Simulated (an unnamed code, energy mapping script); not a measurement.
# MnO (Manganosite): exchange couplings from total energies, part 2 of 2

Wanted: the magnetic order of MnO (Manganosite), its couplings and an estimate of its ordering temperature, by r²SCAN.

r²SCAN; plane waves, collinear spin, no spin–orbit coupling.

So far. Step 5 (Order 4: compensated +−, cell B of 4 atoms): The run ends antiferromagnetic, 106.54 meV a magnetic atom below the parallel order of its cell. Step 6 (Order 5: parallel, cell C of 6 atoms): The run ends ferromagnetic. For each magnetic atom its energy differs from the parallel run of the first cell by 0.03 meV, an error that one common reference would have brought in.

In doubt: warnings of the run leave room for a lower electronic state (steps 8, 10), so energies may not be the lowest and differences between runs may mislead.

## Step 7: Order 6: uncompensated ++−, cell C of 6 atoms

This order reverses 4 of the 12 neighbours at 3.14 Å, 4 of the 6 neighbours at 4.45 Å and 12 of the 24 neighbours at 5.45 Å, counted for an average magnetic atom.

input.yaml reads:

```yaml
crystal:
  lattice:
    - [0.0, 2.223, 2.223]
    - [-2.223, 0.0, -2.223]
    - [-4.446, -4.446, 4.446]
  atoms:
    - { symbol: Mn, position: [0.0, 0.0, 0.0], spin: 4.5 }
    - { symbol: Mn, position: [0.333333333, 0.666666667, 0.666666667], spin: 4.5 }
    - { symbol: Mn, position: [0.666666667, 0.333333333, 0.333333333], spin: -4.5 }
    - { symbol: O, position: [0.666666667, 0.333333333, 0.833333333] }
    - { symbol: O, position: [0.0, 0.0, 0.5] }
    - { symbol: O, position: [0.333333333, 0.666666667, 0.166666667] }
magnetization:
  spin_polarized: true
kpoints:
  mp_grid: { grid: [13, 13, 5] }
hamiltonian:
  xc: r2scan
scf:
  occupations: { method: fermi_dirac, width: 0.05 }
output:
  eigenvalues: true
```

Run with:

```bash
> dft run input.yaml --threads 4 --pin off --max-ram 8192MiB --backend cpu --events-out ev --progress --plain --runs-dir out
```

Numbers of over 12 decimals in the logs are rounded to 6 here.

The log of the run:

```text
[...]
Crystal: 6 atoms, lattice volume = 65.913 Å³
Basis set: ecut = 500 eV, 1661 PW (Γ), exchange–correlation on 96×96×240 points (64 copies of the dense FFT grid, shifted against one another)
Bands: 46, of which v1, the nominal top of the filled ones, is band 32 counted from 1 (31 counted from 0)
Symmetry: 12 space group operations
[...]
k-points: 91 of 845
[...]
k-point 0 ↑: bands = [... 28 lower, 10.2516, 10.6491, 11.0177, 11.0177, 12.6858, 12.6858, 13.5322, 15.3548, ... 10 higher]
  k-point 1 ↑: bands = [... 28 lower, 10.2455, 10.6440, 11.1696, 11.1696, 12.6166, 12.6166, 13.8402, 15.3748, ... 10 higher]
  k-point 2 ↑: bands = [... 28 lower, 10.2364, 10.6425, 11.4139, 11.4139, 12.4794, 12.4794, 14.5205, 15.3308, ... 10 higher]
  k-point 90 ↓: bands = [... 28 lower, 11.9244, 15.5043, 15.5615, 15.9839, 16.2619, 16.3399, 16.5202, 16.8089, ... 10 higher]
[key lines of the parts left out:]
SCF converged after 15 iterations
Magnetization: 5.0000 μB (34.0000 up, 29.0000 down)
Free energy (F): -13421.065802 eV
Fermi energy:    13.200078 eV
```

The job ended after 27 s (4 threads of Arm Neoverse V1, shared host; peak memory 0.89 GiB).

The run ends ferrimagnetic, 74.64 meV a magnetic atom below the parallel order of its cell.

## Step 8: Parallel start in cell D (6 atoms)

A new cell needs its own zero of energy.

This run holds the same structure in another cell (b 3.144 → 4.446 Å, c 7.701 → 5.445 Å, α 90.0 → 114.1°, β 90.0 → 106.8°, γ 120.0 → 90.0°).

input.yaml, the sections that differ from step 7:

```yaml
crystal:
  lattice:
    - [0.0, -2.223, -2.223]
    - [-4.446, 0.0, 0.0]
    - [2.223, 4.446, -2.223]
  atoms:
    - { symbol: Mn, position: [0.666666667, 0.666666667, 0.333333333], spin: 4.5 }
    - { symbol: Mn, position: [0.333333333, 0.333333333, 0.666666667], spin: 4.5 }
    - { symbol: Mn, position: [0.0, 0.0, 0.0], spin: 4.5 }
    - { symbol: O, position: [0.666666667, 0.166666667, 0.333333333] }
    - { symbol: O, position: [0.333333333, 0.833333333, 0.666666667] }
    - { symbol: O, position: [0.0, 0.5, 0.0] }
kpoints:
  mp_grid: { grid: [12, 12, 12] }
# magnetization, hamiltonian, scf, output: as in step 7
```

The log of the run:

```text
[...]
Crystal: 6 atoms, lattice volume = 65.913 Å³
Basis set: ecut = 500 eV, 1653 PW (Γ), exchange–correlation on 96×144×160 points (64 copies of the dense FFT grid, shifted against one another)
Bands: 46, of which v1, the nominal top of the filled ones, is band 32 counted from 1 (31 counted from 0)
Symmetry: 24 space group operations
[...]
k-points: 280 of 1728
[...]
k-point 0 ↑: bands = [... 28 lower, 10.1119, 10.1466, 10.1466, 10.4716, 10.4716, 10.8834, 10.8834, 11.2305, ... 10 higher]
  k-point 1 ↑: bands = [... 28 lower, 10.2070, 10.3212, 10.3679, 10.3895, 10.5437, 10.8508, 10.9032, 11.2015, ... 10 higher]
  k-point 2 ↑: bands = [... 28 lower, 10.2995, 10.3685, 10.4389, 10.6043, 10.8123, 10.8282, 10.9036, 11.1450, ... 10 higher]
  k-point 279 ↓: bands = [... 28 lower, 16.1626, 16.1626, 16.5315, 16.5315, 16.6165, 16.9198, 17.4056, 17.4797, ... 10 higher]
[key lines of the parts left out:]
SCF converged after 16 iterations
Magnetization: 14.9965 μB (38.9982 up, 24.0018 down)
Free energy (F): -13420.842629 eV
Fermi energy:    13.284501 eV
```

Wall time 91 s (4 threads); peak memory 1.6 GiB; 5.3 min of CPU time.

The run ends ferromagnetic. For each magnetic atom its energy differs from the parallel run of the first cell by 0.05 meV, an error that one common reference would have brought in.

## Step 9: Run 8 (uncompensated ++−; cell D, 6 atoms)

This order reverses 6.67 of the 12 neighbours at 3.14 Å, 2.67 of the 6 neighbours at 4.45 Å and 8 of the 24 neighbours at 5.45 Å, counted for an average magnetic atom.

Changes to input.yaml since step 8:

```diff
@@ -8,3 +8,3 @@
     - { symbol: Mn, position: [0.333333333, 0.333333333, 0.666666667], spin: 4.5 }
-    - { symbol: Mn, position: [0.0, 0.0, 0.0], spin: 4.5 }
+    - { symbol: Mn, position: [0.0, 0.0, 0.0], spin: -4.5 }
     - { symbol: O, position: [0.666666667, 0.166666667, 0.333333333] }
```

The log of the run:

```text
[...]
Crystal: 6 atoms, lattice volume = 65.913 Å³
Basis set: ecut = 500 eV, 1653 PW (Γ), exchange–correlation on 96×144×160 points (64 copies of the dense FFT grid, shifted against one another)
Bands: 46, of which v1, the nominal top of the filled ones, is band 32 counted from 1 (31 counted from 0)
Symmetry: 8 space group operations
[...]
k-points: 280 of 1728
[...]
k-point 0 ↑: bands = [... 28 lower, 10.4324, 10.4574, 10.8953, 10.9102, 11.2340, 12.5661, 13.5395, 15.0834, ... 10 higher]
  k-point 1 ↑: bands = [... 28 lower, 10.4537, 10.5024, 10.9057, 10.9992, 11.2146, 12.5380, 13.6940, 15.0963, ... 10 higher]
  k-point 2 ↑: bands = [... 28 lower, 10.4434, 10.6183, 10.8916, 11.1596, 11.2069, 12.4798, 14.1024, 15.1287, ... 10 higher]
  k-point 279 ↓: bands = [... 28 lower, 12.6719, 15.6521, 15.7003, 16.0030, 16.0727, 16.4509, 16.7275, 16.8923, ... 10 higher]
[key lines of the parts left out:]
SCF converged after 14 iterations
Magnetization: 5.0000 μB (34.0000 up, 29.0000 down)
Free energy (F): -13421.081037 eV
Fermi energy:    13.350563 eV
```

Elapsed: 77 s, on 4 threads; peak memory 1.7 GiB; 5 min of CPU time.

The run ends ferrimagnetic, 79.73 meV a magnetic atom below the parallel order of its cell.

## Step 10: Order 9: parallel, cell E of 6 atoms

The parallel order again, as the reference for this cell.

This run holds the same structure in another cell (b 4.446 → 3.144 Å, c 5.445 → 7.030 Å, α 114.1 → 102.9°, β 106.8 → 102.9°).

input.yaml, the sections that differ from step 9:

```yaml
crystal:
  lattice:
    - [0.0, 2.223, 2.223]
    - [0.0, 2.223, -2.223]
    - [-6.669, -2.223, 0.0]
  atoms:
    - { symbol: Mn, position: [0.0, 0.0, 0.0], spin: 4.5 }
    - { symbol: Mn, position: [0.333333333, 0.333333333, 0.666666667], spin: 4.5 }
    - { symbol: Mn, position: [0.666666667, 0.666666667, 0.333333333], spin: 4.5 }
    - { symbol: O, position: [0.833333333, 0.833333333, 0.666666667] }
    - { symbol: O, position: [0.166666667, 0.166666667, 0.333333333] }
    - { symbol: O, position: [0.5, 0.5, 0.0] }
# magnetization, kpoints, hamiltonian, scf, output: as in step 9
```

The log of the run:

```text
[...]
Crystal: 6 atoms, lattice volume = 65.913 Å³
Basis set: ecut = 500 eV, 1649 PW (Γ), exchange–correlation on 96×96×216 points (64 copies of the dense FFT grid, shifted against one another)
Bands: 46, of which v1, the nominal top of the filled ones, is band 32 counted from 1 (31 counted from 0)
Symmetry: 48 space group operations
[...]
k-points: 163 of 1728
[...]
k-point 0 ↑: bands = [... 28 lower, 9.6078, 10.1123, 10.1124, 10.4118, 10.4118, 10.8386, 10.8386, 10.8386, ... 10 higher]
  k-point 1 ↑: bands = [... 28 lower, 9.7013, 10.1154, 10.2813, 10.3797, 10.4408, 10.8220, 10.8220, 10.8396, ... 10 higher]
  k-point 2 ↑: bands = [... 28 lower, 9.8657, 10.1242, 10.3457, 10.4660, 10.5525, 10.7960, 10.7960, 10.8207, ... 10 higher]
  k-point 162 ↓: bands = [... 28 lower, 16.5536, 16.5536, 16.6169, 16.7910, 16.7910, 16.7972, 16.7972, 16.9186, ... 10 higher]
[key lines of the parts left out:]
SCF converged after 16 iterations
Magnetization: 14.9959 μB (38.9980 up, 24.0020 down)
Free energy (F): -13420.842665 eV
Fermi energy:    13.290900 eV
```

The job ended after 52 s (4 threads; peak memory 1.2 GiB).

The run ends ferromagnetic. For each magnetic atom its energy differs from the parallel run of the first cell by 0.02 meV, an error that one common reference would have brought in.

## Step 11: Uncompensated ++− start in cell E (6 atoms)

This order reverses 5.33 of the 12 neighbours at 3.14 Å, 1.33 of the 6 neighbours at 4.45 Å and 16 of the 24 neighbours at 5.45 Å, counted for an average magnetic atom.

Changes to input.yaml since step 10:

```diff
@@ -8,3 +8,3 @@
     - { symbol: Mn, position: [0.333333333, 0.333333333, 0.666666667], spin: 4.5 }
-    - { symbol: Mn, position: [0.666666667, 0.666666667, 0.333333333], spin: 4.5 }
+    - { symbol: Mn, position: [0.666666667, 0.666666667, 0.333333333], spin: -4.5 }
     - { symbol: O, position: [0.833333333, 0.833333333, 0.666666667] }
```

The log of the run:

```text
[...]
Crystal: 6 atoms, lattice volume = 65.913 Å³
Basis set: ecut = 500 eV, 1649 PW (Γ), exchange–correlation on 96×96×216 points (64 copies of the dense FFT grid, shifted against one another)
Bands: 46, of which v1, the nominal top of the filled ones, is band 32 counted from 1 (31 counted from 0)
Symmetry: 16 space group operations
[...]
k-points: 163 of 1728
[...]
k-point 0 ↑: bands = [... 28 lower, 10.1876, 10.3907, 10.4944, 10.8795, 10.8795, 11.3036, 13.5058, 14.0849, ... 10 higher]
  k-point 1 ↑: bands = [... 28 lower, 10.1879, 10.3904, 10.5903, 10.8720, 10.8720, 11.2960, 13.5906, 14.0845, ... 10 higher]
  k-point 2 ↑: bands = [... 28 lower, 10.1885, 10.3897, 10.7580, 10.8496, 10.8496, 11.2759, 13.8322, 14.0834, ... 10 higher]
  k-point 162 ↓: bands = [... 28 lower, 11.3934, 14.5106, 14.5106, 16.1946, 16.1946, 16.5155, 16.5432, 16.7126, ... 10 higher]
[key lines of the parts left out:]
SCF converged after 18 iterations
Magnetization: 5.0000 μB (34.0000 up, 29.0000 down)
Free energy (F): -13421.004928 eV
Fermi energy:    13.410700 eV
```

Run time: 58 s. Hardware: 4 threads; peak memory 1.2 GiB; 3.7 min of CPU time.

The run ends ferrimagnetic, 54.32 meV a magnetic atom below the parallel order of its cell.

## Step 12: The fit

Each energy difference is a sum of couplings weighted by the pairs that the order reverses. A few near shells are fitted to the differences by least squares. Energies are those extrapolated to zero occupation width, not the free energies F.

The orders side by side; each is measured from the parallel order in the same cell and on the same mesh:

```csv
order,atoms,energy (meV a magnetic atom),moments (μB),moments kept as typed,"opposed neighbours at 3.14, 4.45, 5.45 Å"
parallel in cell A,4,0.00,4.26,yes,"0, 0, 0"
compensated +− in cell A,4,-55.79,4.24,yes,"8, 0, 16"
parallel in cell B,4,0.00,4.26,yes,"0, 0, 0"
compensated +− in cell B,4,-106.54,4.20,yes,"6, 6, 12"
parallel in cell C,6,0.00,4.26,yes,"0, 0, 0"
uncompensated ++− in cell C,6,-74.64,4.19 to 4.23,yes,"4, 4, 12"
parallel in cell D,6,0.00,4.26,yes,"0, 0, 0"
uncompensated ++− in cell D,6,-79.73,4.20 to 4.23,yes,"6.67, 2.67, 8"
parallel in cell E,6,0.00,4.26,yes,"0, 0, 0"
uncompensated ++− in cell E,6,-54.32,4.22 to 4.24,yes,"5.33, 1.33, 16"
```

The Heisenberg fit (each pair counts twice, positive J is ferromagnetic):

```csv
pair,distance (Å),neighbours,J (meV)
Mn–Mn,3.14,12,-3.48
Mn–Mn,4.45,6,-5.44
Mn–Mn,5.45,24,0.00828
Mn–Mn,6.29,12,-0.328
```

These orders cannot tell some unfitted shells from fitted ones: the value at 3.14 Å holds J(3.14) + 4 J(8.32); other unfitted shells add to the values wholly or in part.

Adding the shell at 7.03 Å gives -3.4, -5.4, 0.022, -0.34 and -0.064 meV and a mean-field temperature of 218 K, an exact solve that tests nothing.

Limits of this fit: some orders are gapless and others have a gap.

In mean field these couplings order at 222 K, at q = (0.50, 0.50, 0.50) in fractions of the conventional cell's reciprocal vectors, and give a Curie–Weiss temperature of -605 K.

## Step 13: Finite temperature

Mean field ignores fluctuations and overstates the ordering temperature, so the model is also sampled. The heat capacity peaks where order sets in.

Classical unit spins with these couplings on 8×8×4 copies of a cell that holds the lowest order (512 spins), heat-bath sweeps, cooled from random directions, 831 sweeps to settle and 2493 measured at each temperature, averaged over 4 runs.

```csv
T (K),order along the lowest pattern,net moment,heat capacity (k_B a spin)
26.7,0.30,0.01,1.04
45.6,0.36,0.01,1.10
74.0,0.31,0.01,1.24
93.0,0.38,0.01,1.34
112,0.31,0.01,1.63
131,0.25,0.02,1.98
140,0.21,0.02,1.86
159,0.15,0.02,1.00
178,0.11,0.02,0.63
197,0.09,0.02,0.45
226,0.08,0.02,0.32
244,0.07,0.02,0.29
```

The smoothed heat capacity peaks at 130 K. The order column follows one pattern alone; equivalent domains or another pattern share the rest.

## Step 14: Against another level

The first set of orders, under PBE+U (4 eV), took 11 min of CPU time summed over its finished orders (seed run apart), these 25 min.

```csv
quantity,this set,first set
"J at 3.14 Å, meV",-3.48,-3.45
"J at 4.45 Å, meV",-5.44,-2.94
"J at 5.45 Å, meV",0.00828,-0.0193
"J at 6.29 Å, meV",-0.328,-0.187
"ordering temperature, mean field, K",222,119
"heat-capacity peak, Monte Carlo, K",130,50.8
```

The coupling that led in the first set goes from -3.45 to -3.48 meV.

## Step 15: Outcome

```yaml
lowest_order_tried: compensated +− in cell B
largest_fitted_value_a_combination_of_shells_mn_mn_at_4p45_a: -5.44 meV
ordering_temperature_mean_field: 222 K
heat_capacity_peak_monte_carlo: 130 K
```

**Reading.** Of the orders tried, MnO (Manganosite) prefers the order “compensated +− in cell B” under r²SCAN, with 6 of 12 neighbours at 3.14 Å, 6 of 6 neighbours at 4.45 Å and 12 of 24 neighbours at 5.45 Å opposed, and the heat capacity of the fitted model peaks near 130 K (Monte Carlo, classical spins). The coupling at 4.45 Å is 1.9 times that of the first set, at 2.3 times the CPU time. The largest fitted coupling is the Mn–Mn pair at 4.45 Å, antiferromagnetic at -5.4 meV, across a ligand at about 180°. The orders also reverse pairs at 7.03 Å, which are not fitted, so the fitted values hold their part too. With 5 differences for 4 couplings the fit misses by 0.79 meV at most, a small part of the spread. In the fitted orders moments change by up to 1.6 % against the parallel run of the same cell, so their size stays put. The fit is in doubt: some orders are gapless and others have a gap. The couplings are then rough, the small ones most of all. Monte Carlo puts the peak at 0.59 of the mean-field temperature, since mean field leaves out fluctuations. In tests on simple cubic and body-centred models such peaks lay 5 to 6 % under the bulk value. On cooling, the order along the one computed pattern stays at or under 0.38: the model settles in an equivalent domain, a degenerate mixture or another order. The Curie–Weiss temperature is 4.6 times the peak temperature in size, a mark of frustration. The parallel order holds 5 μB a magnetic atom, spin 2.5; the common factor (S+1)/S would raise the classical 130 K to 182 K, a correction that often overshoots. The classical value and the one scaled by (S+1)/S differ by a factor of 1.4, so closeness of either to the measured temperature is partly a matter of convention.

Calculation against experiment:

| quantity | measured | r²SCAN, Monte Carlo | r²SCAN, Monte Carlo × (S+1)/S |
| --- | --- | --- | --- |
| ordering temperature (spin model) (K) | 118 | 130 (+10.3 %) | 182 (+54.5 %) |

Measured values from arxiv:1410.6377 (2014).

Verdict: For the ordering temperature, of the levels listed nearest comes r²SCAN, Monte Carlo (+10.3 %) and farthest r²SCAN, Monte Carlo × (S+1)/S (+54.5 %). No cell relaxation is part of this session.

[Logs and program files are shortened in this print: banners, set-up blocks, solver, clock and traceback lines can be left out without a mark of their own.]

[Logs are printed without paths, hosts, clocks, repeated set-up lines and the standing remarks that a program may print on its own settings, such as how far it seeks lower states.]

[Hosts, paths, dates, database ids (printed as entryN), source tags and the programs' standing remarks are cut or masked in the printed files.]

[Where a cell is said to come from a database of computed structures, the database is the Materials Project.]
